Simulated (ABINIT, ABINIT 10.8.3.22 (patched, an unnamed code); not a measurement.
# NaH (Fm-3m): bands and cutoff in G0W0 with ABINIT

What does each rung of G0W0 on NaH (Fm-3m) cost, and what does it buy?

Calculated with ABINIT 10.8.3.22 (patched build); PBE and many-body steps on it, plane waves.

### Step 1. Starting point

The structure is cubic, space group Fm-3m (No. 225). The conventional cell has a = 4.773 Å, b = 4.773 Å, c = 4.773 Å, α = 90.00°, β = 90.00°, γ = 90.00°. Nearest to Na lie 6 H at 2.39 Å. Nearest to H lie 6 Na at 2.39 Å. Farther neighbours are not listed.

Structure file:

```cif
data_structure
_symmetry_space_group_name_H-M 'P 1'
_symmetry_Int_Tables_number 1
_cell_length_a 3.3749
_cell_length_b 3.3749
_cell_length_c 3.3749
_cell_angle_alpha 60.000
_cell_angle_beta 60.000
_cell_angle_gamma 60.000
_cell_volume 27.18
loop_
_atom_site_label
_atom_site_type_symbol
_atom_site_fract_x
_atom_site_fract_y
_atom_site_fract_z
_atom_site_occupancy
Na1 Na 0.00000 0.00000 0.00000 1
H2 H 0.50000 0.50000 0.50000 1
```

The cell and positions are those that the Materials Project relaxed with its own functionals (PBE, PBE+U or r2SCAN), kept fixed.

### Step 2. Empty states on the mesh, 4×4×4 mesh, 94 bands

This step: ABINIT 10.8.3.22 (patched build); DFT, PBE, plane waves, norm-conserving pseudopotentials.

The sums over transitions need many empty states on a uniform mesh; this step solves for them.

The input, run.abi:

```
acell 3*1.0 Angstrom
rprim 
  -0.000000000000 2.386421665200 2.386421665200
  2.386421665200 -0.000000000000 2.386421665200
  2.386421665200 2.386421665200 -0.000000000000
ntypat 2
znucl 11 1
natom 2
typat 1 2
xred 
  0.000000000000 0.000000000000 0.000000000000
  0.500000000000 0.500000000000 0.500000000000
pp_dirpath "pseudos"
pseudos "Na.upf, H.upf"
ecut 38
ngkpt 4 4 4
nshiftk 1
shiftk 0 0 0
kptopt 1
chksymbreak 0
iscf -2
irdden 1
istwfk *1
nband 94
nbdbuf 8
tolwfr 1e-09
nstep 60
prtvol 0
indata_prefix "in"
outdata_prefix "out"
tmpdata_prefix "tmp"
```

Command:

```bash
abinit run.abi > log
```

Numbers of over 12 decimals in the logs are rounded to 6 here.

Log:

```text
.Version 10.8.3.22 of ABINIT. v10.8.2 released Aug 2026.

 Symmetries : space group Fm -3 m (#225); Bravais cF (face-center cubic)
[... echo of the input left out ...]
== DATASET  1 ==================================================================
-   mpi_nproc: 1, omp_nthreads: -1 (-1 if OMP is not activated)

--- !DatasetInfo
iteration_state: {dtset: 1, }
dimensions: {natom: 2, nkpt: 8, mband: 94, nsppol: 1, nspinor: 1, nspden: 1, mpw: 2085, }
cutoff_energies: {ecut:  38.0, pawecutdg:  -1.0, }
[...]
4.21870    4.21870    4.24174    4.24174    4.24174    4.30994    4.34458    4.39814
   4.39814    4.39814    4.41819    4.41819    4.41819    4.45511    4.45511    4.45511
   4.47271    4.47271    4.47312    4.47312    4.47313    4.51260
 prteigrs : prtvol=0 or 1, do not print more k-points.

== END DATASET(S) ==============================================================
================================================================================

 -outvars: echo values of variables after computation  --------
            nband          94
             nkpt           8
          spgroup         225
 [... the other variables as echoed above ...]

 Calculation completed.
```

The job ended after 22 s (1 MPI rank of Arm Neoverse V2, shared host; peak memory 0.08 GiB).

This step gave:

| Property | Result |
| --- | --- |
| gap | 3.829 eV |
| k of the valence top | -0.25, 0.5, 0.25 |
| k of the conduction bottom | 0.5, 0, 0 |
| least direct gap | 4.708 eV |
| k points computed | 8 |
| lowest point of the top converged band, above the valence top | 110.5533 eV |

On this mesh the gap is 3.829 eV.

The density comes from a self-consistent run that is not shown.

### Step 3. Screening, 4×4×4 mesh, 15 bands, screening to 76.2 eV

The RPA dielectric matrix is built and inverted for each q.

This step: RPA screening on PBE, plane waves, norm-conserving pseudopotentials.

Edit run.abi of step 2 so:

```diff
@@ -20,10 +20,11 @@
 chksymbreak 0
-iscf -2
-irdden 1
 istwfk *1
-nband 94
-nbdbuf 8
-tolwfr 1e-09
-nstep 60
-prtvol 0
+occopt 1
+irdwfk 1
+optdriver 3
+nband 15
+ecuteps 2.8
+inclvkb 2
+awtr 1
+symchi 1
 indata_prefix "in"
```

Command:

```bash
abinit run.abi > log
```

Log:

```text
.Version 10.8.3.22 of ABINIT. v10.8.2 released Aug 2026.

 Symmetries : space group Fm -3 m (#225); Bravais cF (face-center cubic)
[... echo of the input left out ...]
== DATASET  1 ==================================================================
-   mpi_nproc: 1, omp_nthreads: -1 (-1 if OMP is not activated)

--- !DatasetInfo
iteration_state: {dtset: 1, }
dimensions: {natom: 2, nkpt: 8, mband: 15, nsppol: 1, nspinor: 1, nspden: 1, mpw: 2085, }
cutoff_energies: {ecut:  38.0, pawecutdg:  -1.0, }
electrons: {nelect:   1.00000000E+01, charge:   0.00000000E+00, occopt:   1.00000000E+00, tsmear:   1.00000000E-02, }

 SCREENING: Calculation of the susceptibility and dielectric matrices

 Based on a program developped by R.W. Godby, V. Olevano, G. Onida, and L. Reining.
 Incorporated in ABINIT by V. Olevano, G.-M. Rignanese, and M. Torrent.
.Using double precision arithmetic ; gwpc =  8

[... cell and pseudopotentials left out ...]
--------------------------------------------------------------------------------

 ==== K-mesh for the wavefunctions ====
 Number of points in the irreducible wedge :     8
[... list of points left out ...]
 Together with 48 symmetry operations and time-reversal symmetry
 yields    64 points in the full Brillouin Zone.

 ==== Q-mesh for the screening function ====
 Number of points in the irreducible wedge :     8
[... list of points left out ...]
 Together with 48 symmetry operations and time-reversal symmetry
 yields    64 points in the full Brillouin Zone.

 setmesh: FFT mesh size selected  =    24x   24x   24
          total number of points  =        13824

 vcoul_init : cutoff-mode = AUXILIARY_FUNCTION
 q-points for optical limit:   1
     1)      0.000010    0.000020    0.000030

- screening: taking advantage of time-reversal symmetry
- Maximum band index for partially occupied states nbvw = 5
- Remaining bands to be divided among processors   nbcw = 10
- Number of bands treated by each node ~10

 Number of electrons calculated from density =   10.0000; Expected =   10.0000
 average of density, n =  0.054517
 r_s =    1.6360
 omega_plasma =   22.5228 [eV]

 calculating chi0 at frequencies [eV] :
  1    0.000000E+00    0.000000E+00
  2    0.000000E+00    2.252276E+01

--------------------------------------------------------------------------------
  q-point number  1        q = ( 0.000000, 0.000000, 0.000000) [r.l.u.]
--------------------------------------------------------------------------------
[... chi0 elements left out ...]
 For q-point:  0.000010 0.000020 0.000030
  dielectric constant =   2.8433
  dielectric constant without local fields =   3.1608

  Average fulfillment of the sum rule on Im[epsilon] for q-point    1 :     15.44  [%]
[... wings left out ...]
  q-point number  2        q = ( 0.250000, 0.000000, 0.000000) [r.l.u.]
--------------------------------------------------------------------------------
[... chi0 elements left out ...]
  Average fulfillment of the sum rule on Im[epsilon] for q-point    2 :     29.52  [%]

 [... 6 further q-points ...]
```

Run time: 2.3 s. Hardware: 1 MPI rank; peak memory 0.1 GiB.

Numbers from this step:

```yaml
eps_infinity_with_local_fields_on_this_mesh_along_the_program_s_q_direction: 2.843
the_same_without_local_fields: 3.161
plasma_frequency: 22.52 eV
plane_waves_in_the_screening_matrix: 51
```

Local fields lower ε∞ by 10 %. On a Γ-centred mesh this coarse the value itself is usually too large, while a short band sum pulls it down.

### Step 4. 15 bands, 76.2 eV

The self-energy is evaluated for the states that the input lists, and the levels follow from it, in one-shot runs by the linearised quasiparticle equation.

This step: G0W0 on PBE, plane waves, norm-conserving pseudopotentials.

Edit run.abi of step 3 so:

```diff
@@ -23,8 +23,19 @@
 irdwfk 1
-optdriver 3
+optdriver 4
 nband 15
+gwcalctyp 0
+ecutsigx 38
+symsigma 1
+nkptgw 3
+kptgw 
+  -0.2500000000 0.5000000000 0.2500000000
+  0.5000000000 0.0000000000 0.0000000000
+  0.0000000000 0.0000000000 0.0000000000
+bdgw 
+  4 7
+  3 7
+  2 9
 ecuteps 2.8
-inclvkb 2
-awtr 1
-symchi 1
+irdscr 1
+ppmodel 1
 indata_prefix "in"
```

Command:

```bash
abinit run.abi > log
```

Log:

```text
.Version 10.8.3.22 of ABINIT. v10.8.2 released Aug 2026.

 Symmetries : space group Fm -3 m (#225); Bravais cF (face-center cubic)
[... echo of the input left out ...]
== DATASET  1 ==================================================================
-   mpi_nproc: 1, omp_nthreads: -1 (-1 if OMP is not activated)

--- !DatasetInfo
iteration_state: {dtset: 1, }
dimensions: {natom: 2, nkpt: 8, mband: 15, nsppol: 1, nspinor: 1, nspden: 1, mpw: 2085, }
cutoff_energies: {ecut:  38.0, pawecutdg:  -1.0, }
electrons: {nelect:   1.00000000E+01, charge:   0.00000000E+00, occopt:   1.00000000E+00, tsmear:   1.00000000E-02, }

 SIGMA: Calculation of the GW corrections

 Based on a program developped by R.W. Godby, V. Olevano, G. Onida, and L. Reining.
 Incorporated in ABINIT by V. Olevano, G.-M. Rignanese, and M. Torrent.
.Using double precision arithmetic ; gwpc =  8

[... cell and pseudopotentials left out ...]
--------------------------------------------------------------------------------

 ==== K-mesh for the wavefunctions ====
 Number of points in the irreducible wedge :     8
[... list of points left out ...]
 Together with 48 symmetry operations and time-reversal symmetry
 yields    64 points in the full Brillouin Zone.

 ==== Q-mesh for screening function ====
 Number of points in the irreducible wedge :     8
[... list of points left out ...]
 Together with 48 symmetry operations and time-reversal symmetry
 yields    64 points in the full Brillouin Zone.

 vcoul_init : cutoff-mode = AUXILIARY_FUNCTION
 q-points for optical limit:   1
     1)      0.000010    0.000020    0.000030
 setmesh: FFT mesh size selected  =    36x   36x   36
          total number of points  =        46656

 Number of electrons calculated from density =   10.0000; Expected =   10.0000
 average of density, n =  0.054517
 r_s =    1.6360
 omega_plasma =   22.5228 [eV]

 === KS Band Gaps ===
  >>>> For spin  1
   Minimum direct gap =   4.7080 [eV], located at k-point      :   0.5000  0.0000  0.0000
   Fundamental gap    =   3.8291 [eV], Top of valence bands at :  -0.2500  0.5000  0.2500
                                       Bottom of conduction at :   0.5000  0.0000  0.0000
 SIGMA fundamental parameters:
 PLASMON POLE MODEL  1
 number of plane-waves for SigmaX                 2085
 number of plane-waves for SigmaC and W             51
 number of plane-waves for wavefunctions          2085
 number of bands                                    15
 number of independent spin polarizations            1
 number of spinorial components                      1
 number of k-points in IBZ                           8
 number of q-points in IBZ                           8
 number of symmetry operations                      48
 number of k-points in BZ                           64
 number of q-points in BZ                           64
 number of frequencies for dSigma/dE                 9
 frequency step for dSigma/dE [eV]                0.25
 number of omega for Sigma on real axis              0
 max omega for Sigma on real axis  [eV]           0.00
 zcut for avoiding poles [eV]                     0.10

 EPSILON^-1 parameters (SCR file):
 dimension of the eps^-1 matrix on file             51
 dimension of the eps^-1 matrix used                51
 number of plane-waves for wavefunctions          2085
 number of bands                                    15
 number of q-points in IBZ                           8
 number of frequencies                               2
 number of real frequencies                          1
 number of imag frequencies                          1

 matrix elements of self-energy operator (all in [eV])

 Perturbative Calculation

--- !SelfEnergy_ee
iteration_state: {dtset: 1, }
kpoint     : [  -0.250,    0.500,    0.250, ]
spin       : 1
KS_gap     :    6.132
QP_gap     :    8.291
Delta_QP_KS:    2.158
data: !SigmaeeData |
     Band     E0 <VxcDFT>   SigX SigC(E0)      Z dSigC/dE  Sig(E)    E-E0       E
        4 -22.617 -29.035 -40.946   4.679   0.796  -0.256 -34.792  -5.757 -28.374
        5  -0.504 -10.693 -14.267   2.217   0.771  -0.297 -11.740  -1.046  -1.550
        6   5.628  -7.523  -3.223  -2.940   0.817  -0.224  -6.411   1.112   6.740
        7   5.628  -7.523  -3.223  -2.940   0.817  -0.224  -6.411   1.112   6.740

--- !SelfEnergy_ee
iteration_state: {dtset: 1, }
kpoint     : [   0.500,    0.000,    0.000, ]
spin       : 1
KS_gap     :    4.708
QP_gap     :    6.930
Delta_QP_KS:    2.223
data: !SigmaeeData |
     Band     E0 <VxcDFT>   SigX SigC(E0)      Z dSigC/dE  Sig(E)    E-E0       E
        3 -22.592 -29.105 -41.016   4.681   0.812  -0.232 -34.974  -5.869 -28.461
        4 -22.592 -29.105 -41.016   4.681   0.812  -0.232 -34.974  -5.869 -28.461
[...]
--- !SelfEnergy_ee
iteration_state: {dtset: 1, }
kpoint     : [   0.000,    0.000,    0.000, ]
spin       : 1
KS_gap     :   14.468
QP_gap     :   17.650
Delta_QP_KS:    3.183
data: !SigmaeeData |
     Band     E0 <VxcDFT>   SigX SigC(E0)      Z dSigC/dE  Sig(E)    E-E0       E
[...]
7  15.444  -6.474  -1.257  -4.479   0.752  -0.329  -5.919   0.555  15.999
        8  15.444  -6.474  -1.257  -4.479   0.752  -0.329  -5.919   0.555  15.999
        9  15.444  -6.474  -1.257  -4.479   0.752  -0.329  -5.919   0.555  15.999

== END DATASET(S) ==============================================================
================================================================================

 -outvars: echo values of variables after computation  --------
           etotal      0.0000000000E+00
            nband          15
             nkpt           8
          spgroup         225
 [... the other variables as echoed above ...]

 Calculation completed.
```

It took 2.3 s on 1 MPI rank; peak memory 0.12 GiB.

Numbers from this step:

- G0W0 gap on the points computed: 5.903 eV
- starting gap on the mesh: 3.829 eV
- k of the valence top: -0.25, 0.5, 0.25
- k of the conduction bottom: 0.5, 0, 0
- Z at the valence top: 0.771
- Z at the conduction bottom: 0.829
- least direct G0W0 gap on the computed points: 6.931 eV

The gap on the mesh goes from 3.83 eV to 5.90 eV, a correction of +2.07 eV.

### Step 5. Screening, 4×4×4 mesh, 38 bands, screening to 141.5 eV

This step: RPA screening on PBE, plane waves, norm-conserving pseudopotentials.

Edit run.abi of step 4 so:

```diff
@@ -23,19 +23,8 @@
 irdwfk 1
-optdriver 4
-nband 15
-gwcalctyp 0
-ecutsigx 38
-symsigma 1
-nkptgw 3
-kptgw 
-  -0.2500000000 0.5000000000 0.2500000000
-  0.5000000000 0.0000000000 0.0000000000
-  0.0000000000 0.0000000000 0.0000000000
-bdgw 
-  4 7
-  3 7
-  2 9
-ecuteps 2.8
-irdscr 1
-ppmodel 1
+optdriver 3
+nband 38
+ecuteps 5.2
+inclvkb 2
+awtr 1
+symchi 1
 indata_prefix "in"
```

Command:

```bash
abinit run.abi > log
```

Log:

```text
.Version 10.8.3.22 of ABINIT. v10.8.2 released Aug 2026.

 Symmetries : space group Fm -3 m (#225); Bravais cF (face-center cubic)
[... echo of the input left out ...]
== DATASET  1 ==================================================================
-   mpi_nproc: 1, omp_nthreads: -1 (-1 if OMP is not activated)

--- !DatasetInfo
iteration_state: {dtset: 1, }
dimensions: {natom: 2, nkpt: 8, mband: 38, nsppol: 1, nspinor: 1, nspden: 1, mpw: 2085, }
cutoff_energies: {ecut:  38.0, pawecutdg:  -1.0, }
electrons: {nelect:   1.00000000E+01, charge:   0.00000000E+00, occopt:   1.00000000E+00, tsmear:   1.00000000E-02, }

 SCREENING: Calculation of the susceptibility and dielectric matrices

 Based on a program developped by R.W. Godby, V. Olevano, G. Onida, and L. Reining.
 Incorporated in ABINIT by V. Olevano, G.-M. Rignanese, and M. Torrent.
.Using double precision arithmetic ; gwpc =  8

[... cell and pseudopotentials left out ...]
--------------------------------------------------------------------------------

 ==== K-mesh for the wavefunctions ====
 Number of points in the irreducible wedge :     8
[... list of points left out ...]
 Together with 48 symmetry operations and time-reversal symmetry
 yields    64 points in the full Brillouin Zone.

 ==== Q-mesh for the screening function ====
 Number of points in the irreducible wedge :     8
[... list of points left out ...]
 Together with 48 symmetry operations and time-reversal symmetry
 yields    64 points in the full Brillouin Zone.

 setmesh: FFT mesh size selected  =    24x   24x   24
          total number of points  =        13824

 vcoul_init : cutoff-mode = AUXILIARY_FUNCTION
 q-points for optical limit:   1
     1)      0.000010    0.000020    0.000030

- screening: taking advantage of time-reversal symmetry
- Maximum band index for partially occupied states nbvw = 5
- Remaining bands to be divided among processors   nbcw = 33
- Number of bands treated by each node ~33

 Number of electrons calculated from density =   10.0000; Expected =   10.0000
 average of density, n =  0.054517
 r_s =    1.6360
 omega_plasma =   22.5228 [eV]

 calculating chi0 at frequencies [eV] :
  1    0.000000E+00    0.000000E+00
  2    0.000000E+00    2.252276E+01

--------------------------------------------------------------------------------
  q-point number  1        q = ( 0.000000, 0.000000, 0.000000) [r.l.u.]
--------------------------------------------------------------------------------
[... chi0 elements left out ...]
 For q-point:  0.000010 0.000020 0.000030
  dielectric constant =   2.8837
  dielectric constant without local fields =   3.1909

  Average fulfillment of the sum rule on Im[epsilon] for q-point    1 :     41.17  [%]
[... wings left out ...]
  q-point number  2        q = ( 0.250000, 0.000000, 0.000000) [r.l.u.]
--------------------------------------------------------------------------------
[... chi0 elements left out ...]
  Average fulfillment of the sum rule on Im[epsilon] for q-point    2 :     53.72  [%]

 [... 6 further q-points ...]
```

The job ended after 5.7 s (1 MPI rank; peak memory 0.14 GiB).

Numbers from this step:

```yaml
eps_infinity_with_local_fields_on_this_mesh_along_the_program_s_q_direction: 2.884
the_same_without_local_fields: 3.191
plasma_frequency: 22.52 eV
plane_waves_in_the_screening_matrix: 113
```

(Continued in part 2 of 2.)

[Paths, hosts, dates, memory and timing lines, banners, echoed tables and standing remarks are left out of the program output.]

[Logs are printed without paths, hosts, clocks, repeated set-up lines and the standing remarks that a program may print on its own settings, such as how far it seeks lower states.]

[Runs of the session that timed out or met a known fault of the program may be left out.]

[Hosts, paths, dates, database ids (printed as entryN), source tags and the programs' standing remarks are cut or masked in the printed files.]

[G0W0 gaps are taken among the corrected bands and points alone; a level outside them can change the order at an edge.]

[Where the unnamed code stands beside ABINIT at settings called matched, ABINIT's density can come from a denser mesh and the files from another edition; pairs whose starting gaps differed by over 0.03 eV were left out, so agreement reads better than it is.]
